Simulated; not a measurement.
# Bands by layer and vacuum level of monolayer T-SnSe2, part 3 of 3

Wanted: the bands by layer, the work function or ionisation potential, and valence spectra of monolayer T-SnSe2.

DFT, PBEsol, plane-wave PAW, default files, scalar-relativistic (the session's first sound run).

So far, gap on the k-mesh (eV): step 2 (the crystal that the slab is cut from) 0.648.

### 4. Layer-resolved bands, DOS and potential (continued)

Sums over each group's atoms; left-over states aren't shared out by site. Site centres, by row:

| group | element | shell | occupied states | centre of occupied part (eV) | centre up to the window's top (eV) |
| --- | --- | --- | --- | --- | --- |
| layer 1 | Se | 4s | 1.838 | -11.17 | -10.05 |
| layer 1 | Se | 4p | 4.413 | -2.16 | -0.6823 |
| layer 2 | Sn | 5s | 1.302 | -7.551 | -4.374 |
| layer 2 | Sn | 5p | 2.068 | -5.148 | 1.163 |
| layer 2 | Sn | 4d | 9.998 | -20.98 | -20.97 |
| layer 3 | Se | 4s | 1.838 | -11.17 | -10.05 |
| layer 3 | Se | 4p | 4.413 | -2.16 | -0.6823 |

Recipe: projected DOS times atomic cross section and asymmetry factor (linear light, 0° from the polarisation), occupied states only, Fermi edge at 77 K, a Lorentzian width of 0.1 eV growing by 0.03 eV per eV of binding energy, and a resolution of 0.3 eV. Each atom is damped by exp[−depth/(λ cos θ)], θ = 0° from the normal, λ from the universal curve. Curves are cut 10 eV under the photon energy, above any shell that the free atom's threshold puts out of reach, or at the lower edge of the window: 10.6 eV at 21.2 eV, 23 eV at 40.8 eV, 23 eV at 250 eV, 23 eV at 1486.7 eV and 23 eV at 9251.7 eV. Matrix elements of the solid and inelastic losses aren't modelled, nor non-dipole terms, which matter above 3 keV.

How the area divides among the shells (%):

| shell | 21.2 eV | 40.8 eV | 250 eV | 1486.7 eV | 9251.7 eV |
| --- | --- | --- | --- | --- | --- |
| Se 4s | 0.0 | 4.9 | 13.1 | 10.3 | 42.8 |
| Se 4p | 94.6 | 18.1 | 17.6 | 13.7 | 13.8 |
| Sn 5s | 0.0 | 1.0 | 2.4 | 2.1 | 11.2 |
| Sn 5p | 5.4 | 2.0 | 1.3 | 1.8 | 4.2 |
| Sn 4d | 0.0 | 74.0 | 65.6 | 72.1 | 28.0 |

Regions along c: top from 10.2 to 14.6 Å, middle from 8.4 to 9.6 Å.

States with weight above 0.08 nearest the zero at K of the zone, within the window kept, -7.2 to 5.4 eV (levels that the program groups as degenerate share a row):

| E (eV) | weight, total | weight, top | weight, middle |
| --- | --- | --- | --- |
| -7.21 | 1.00 | 0.13 | 0.40 |
| -3.74 | 2.00 | 0.50 | 0.53 |
| -3.35 | 1.00 | 0.32 | 0.06 |
| -0.87 | 2.00 | 0.67 | 0.25 |
| 1.87 | 1.00 | 0.35 | 0.19 |
| 5.30 | 2.00 | 0.51 | 0.65 |

States with weight above 0.08 nearest the zero at Γ of the zone, within the window kept, -7.2 to 5.4 eV (levels that the program groups as degenerate share a row):

| E (eV) | weight, total | weight, top | weight, middle |
| --- | --- | --- | --- |
| -5.65 | 1.00 | 0.26 | 0.34 |
| -1.14 | 1.00 | 0.31 | 0.12 |
| -0.48 | 2.00 | 0.61 | 0.27 |
| -0.07 | 2.00 | 0.68 | 0.18 |
| 1.64 | 1.00 | 0.23 | 0.20 |
| 3.03 | 1.00 | 0.22 | 0.18 |
| 4.61 | 2.00 | 0.33 | 0.82 |

States with weight above 0.08 nearest the zero at M of the zone, within the window kept, -7.2 to 5.4 eV (levels that the program groups as degenerate share a row):

| E (eV) | weight, total | weight, top | weight, middle |
| --- | --- | --- | --- |
| -7.09 | 1.00 | 0.17 | 0.36 |
| -4.50 | 1.00 | 0.27 | 0.19 |
| -2.35 | 1.00 | 0.29 | 0.22 |
| -2.28 | 1.00 | 0.24 | 0.23 |
| -0.73 | 1.00 | 0.32 | 0.15 |
| -0.34 | 1.00 | 0.38 | 0.04 |
| 0.78 | 1.00 | 0.28 | 0.23 |
| 4.05 | 1.00 | 0.26 | 0.14 |
| 5.42 | 1.00 | 0.31 | 0.20 |

The largest force component on a free atom is 0.050 eV/Å, a little over the usual target of 0.03 eV/Å.

### 5. With spin–orbit coupling

This step: DFT, PBEsol, plane-wave PAW, default files, with spin-orbit coupling.

Spin–orbit coupling splits and shifts levels of heavy atoms, so the bands are solved again with spinors.

input.yaml reads:

```yaml
crystal:
  lattice:
    - [3.8110000001, 0.0, 0.0]
    - [-1.9055000001, 3.3004228139, 0.0]
    - [0.0, 0.0, 18.055728]
  atoms:
    - { symbol: Se, position: [0.3333333333, 0.6666666667, 0.5874391363] }
    - { symbol: Sn, position: [0.0, 0.0, 0.5] }
    - { symbol: Se, position: [0.6666666667, 0.3333333333, 0.4125608637] }
kpoints:
  mp_grid: { grid: [12, 12, 1] }
  band_path:
    path:
      - [0.3333333333333, 0.3333333333333, 0.0]
      - [0.0, 0.0, 0.0]
      - [0.5, 0.0, 0.0]
      - [0.3333333333333, 0.3333333333333, 0.0]
    npoints: 20
scf:
  occupations: { method: fermi_dirac, width: 0.02 }
  n_extra_bands: 16
hamiltonian:
  xc: pbesol
  pseudopotentials: { kind: paw_fr }
output:
  forces: true
  write_potential: true
  volumetric_format: []
  fatbands: true
magnetization:
  noncollinear: true
  spin_orbit: true
```

Launch:

```console
> dft run input.yaml --threads 4 --pin off --max-ram 10240MiB --backend cpu --events-out ev --progress --plain --runs-dir out
```

Numbers of over 12 decimals in the logs are rounded to 6 here.

Log:

```text
[...]
non-collinear run that drives no moment, with spin-orbit: no starting moment large enough to seed its density (crystal.atoms[].spin), no starting occupations that ask for one, no magnetisation constraint and no magnetic field, so the semilocal B_xc is pinned to zero
Crystal: 3 atoms, lattice volume = 227.103 Å³
Basis set: ecut = 420 eV, 4429 PW (Γ), exchange–correlation on 54×54×250 points (8 copies of the dense FFT grid, shifted against one another)
Bands: 62, of which v1, the nominal top of the filled ones, is band 46 counted from 1 (45 counted from 0)
Symmetry: 12 space group operations + 12 with time reversal
[...]
k-points: 19 of 144
Projection manifold: j_resolved (fully-relativistic pseudo-atomic orbitals)
[...]
SCF iter   1: F=—  HF=-16801.850601 eV  |F-HF|=—  |Δ(HF+E_count)|=         —  Δρ=1.78e-2  dr2=9.33e-1  dr2_m=0.00e0 (ungated)  ethr=2.01e-3  |M|=0.00e0 ∫|m|=0.00e0 μB  |m|>n=0.0e0 m-floor=0.0e0 τ_xc=0.0e0  β_m=0.30  ⟨swp⟩=4.0  Hψ=4257  notcnv=0  defer=2
[...]
spin=Noncollinear: Resta preconditioning applied to the charge; magnetization (m_x, m_y, m_z) channels mix plain (no charge-response kernel on spin).
SCF iter   2: F=—  HF=-16801.626847 eV  |F-HF|=—  |Δ(HF+E_count)|=   2.24e-1  Δρ=1.11e-2  dr2=2.68e-1  dr2_m=0.00e0 (ungated)  ethr=2.01e-3  |M|=0.00e0 ∫|m|=0.00e0 μB  |m|>n=0.0e0 m-floor=0.0e0 τ_xc=0.0e0  β_m=0.45  ⟨swp⟩=2.3  Hψ=747  notcnv=0  defer=30
[...]
SCF iter   8: F=-16801.571925 eV  HF=-16801.571925 eV  |F-HF|=1.15e-9  |Δ(HF+E_count)|=   2.03e-7  Δρ=1.28e-6  dr2=3.38e-9  dr2_m=0.00e0 (ungated)  ethr=2.17e-10  |M|=0.00e0 ∫|m|=0.00e0 μB  |m|>n=0.0e0 m-floor=0.0e0 τ_xc=0.0e0  ⟨swp⟩=19.6  Hψ=4838  notcnv=0
SCF 1 converged in 8 iterations: F = -16801.571925 eV  dr2 = 3.38e-9
[...]
SCF converged after 8 iterations
Magnetization: |M| = 0.0000 μB,  M = (+0.0000, +0.0000, +0.0000) μB
Absolute magnetization: 0.0000 μB (∫|m|)
  site 0: m = (+0.0000, +0.0000, +0.0000) μB, |m| = 0.0000 μB  (R = 1.12 Å)
  site 1: m = (+0.0000, +0.0000, +0.0000) μB, |m| = 0.0000 μB  (R = 1.12 Å)
  site 2: m = (+0.0000, +0.0000, +0.0000) μB, |m| = 0.0000 μB  (R = 1.12 Å)
Free energy (F): -16801.571925 eV
[...]
Internal energy: -16801.571925 eV  (E = F + TS)
E sigma→0 (E₀):  -16801.571925 eV
Fermi energy:    -0.866460 eV
[...]
--- Forces (eV/Å), atoms counted from 1 ---
  atom   1  Se     0.00000000     0.00000000     0.05369037
  atom   2  Sn     0.00000000     0.00000000     0.00000000
  atom   3  Se    -0.00000000    -0.00000000    -0.05369037
  max |Σ_I F_I| component: 1.39e-17 eV/Å
--- Band table (eV; the first three rows and the last of 19) ---
  k-point 0: bands = [... 42 lower, -1.5114, -1.5114, -1.2284, -1.2284, 0.3585, 0.3585, 1.6984, 1.6984, ... 12 higher]
  k-point 1: bands = [... 42 lower, -1.7079, -1.7079, -1.2748, -1.2748, 0.7573, 0.7573, 2.1523, 2.1523, ... 12 higher]
  k-point 2: bands = [... 42 lower, -2.2272, -2.2272, -1.2810, -1.2810, 1.0120, 1.0120, 2.5139, 2.5139, ... 12 higher]
  k-point 18: bands = [... 42 lower, -2.1935, -2.1935, -2.1221, -2.1221, 0.5874, 0.5874, 3.9085, 3.9085, ... 12 higher]
```

Run time: 40 s. Hardware: 4 threads of Intel Xeon Platinum 8488C (Sapphire Rapids), shared host; peak memory 1.5 GiB.

Numbers from this step:

```
free energy                                                         : -16801.5719 eV
Fermi energy                                                        : -0.8665 eV
gap on the k-mesh                                                   : 0.7317 eV
gap on the path                                                     : 0.7317 eV
least direct gap on the path                                        : 1.100 eV
valence top on path                                                 : 0 eV
ionisation potential, upper face                                    : 5.963 eV
upper vacuum level less the lowest empty level (Kohn–Sham affinity) : 5.231 eV
ionisation potential, lower face                                    : 5.963 eV
```

The electronic bands at the labelled points (eV, zero at the valence-band maximum; v1 is the highest filled band, c1 the lowest empty one):

| point | v4 | v3 | v2 | v1 | c1 | c2 | c3 | c4 |
| --- | --- | --- | --- | --- | --- | --- | --- | --- |
| K | -0.96 | -0.96 | -0.89 | -0.89 | 1.82 | 1.82 | 5.14 | 5.14 |
| halfway | -1.03 | -1.03 | -0.53 | -0.53 | 2.19 | 2.19 | 4.58 | 4.58 |
| Γ | -0.28 | -0.28 | 0.00 | 0.00 | 1.59 | 1.59 | 2.93 | 2.93 |
| halfway | -0.92 | -0.92 | -0.14 | -0.14 | 1.81 | 1.81 | 4.01 | 4.01 |
| M | -0.84 | -0.84 | -0.37 | -0.37 | 0.73 | 0.73 | 3.97 | 3.97 |
| halfway | -0.99 | -0.99 | -0.73 | -0.73 | 1.54 | 1.54 | 4.99 | 4.99 |
| K | -0.96 | -0.96 | -0.89 | -0.89 | 1.82 | 1.82 | 5.14 | 5.14 |

The two runs compared:

| quantity | this run | base run | difference |
| --- | --- | --- | --- |
| ionisation potential, upper face (eV) | 5.963 | 6.0284 | -0.0654 |
| upper vacuum level less the lowest empty level (Kohn–Sham affinity) (eV) | 5.2312 | 5.2497 | -0.0185 |
| gap on the k-mesh (eV) | 0.73174 | 0.77875 | -0.0470 |

The two runs differ clearly in the gap on the k-mesh: 0.732 eV against 0.779 eV.

### 6. Results

- ionisation potential: 6.03 eV
- electron affinity (Kohn–Sham): 5.25 eV

What this shows: The valence top of monolayer T-SnSe2 lies 6.03 eV below the vacuum and the lowest empty level 5.25 eV without spin–orbit coupling (5.96 and 5.23 eV with it). The gap on the path is indirect, from a point between Γ and M to M; with spin–orbit coupling it is indirect, from Γ to M, 0.73 eV. The scalar-relativistic gap is 0.13 eV wider than in the crystal as given, the usual direction, since the bands that disperse along the stacking narrow in few sheets; relaxation of the sheet may add to it. At 21.2 eV the valence spectrum has its highest listed peaks within 10.2 eV at 0.6 eV (Se 4p), 2.4 eV (Se 4p) and 4.0 eV (Se 4p). At 1486.7 eV the valence spectrum has its highest listed peaks within 13 eV at 0.6 eV (Se 4p), 2.4 eV (Se 4p), 4.0 eV (Se 4p), 6.9 eV (Sn 5s) and 11.7 eV (Se 4s), and the deeper Sn 4d line at 21.0 eV is higher still (without the spin–orbit splitting that a measurement shows). The shell named is the one with most of the intensity, cross sections included, not always the one with most states there. In the main run, from 1486.7 eV towards hard X-rays the Se 4s share grows by 33 points, as its cross section falls more slowly with photon energy than those of the shells it gains on. With spin-orbit coupling on, the ionisation potential moves from 6.03 to 5.96 eV. The in-plane lattice is the parent's, not this functional's own, and band edges are sensitive to such strain. Semilocal functionals put filled localised shells such as Sn 4d too near the top of the filled states. The affinity uses the Kohn–Sham gap, which is too small, so the true affinity is lower and the true ionisation potential usually higher.

[Logs are printed without paths, hosts, clocks, repeated set-up lines and the standing remarks that a program may print on its own settings, such as how far it seeks lower states.]

[Hosts, paths, dates, database ids (printed as entryN), source tags and the programs' standing remarks are cut or masked in the printed files.]

[Maps of the electrostatic potential energy from the program leave out the sawtooth potential of an applied field or a dipole correction, so their vacuum need not be flat; work functions include it.]
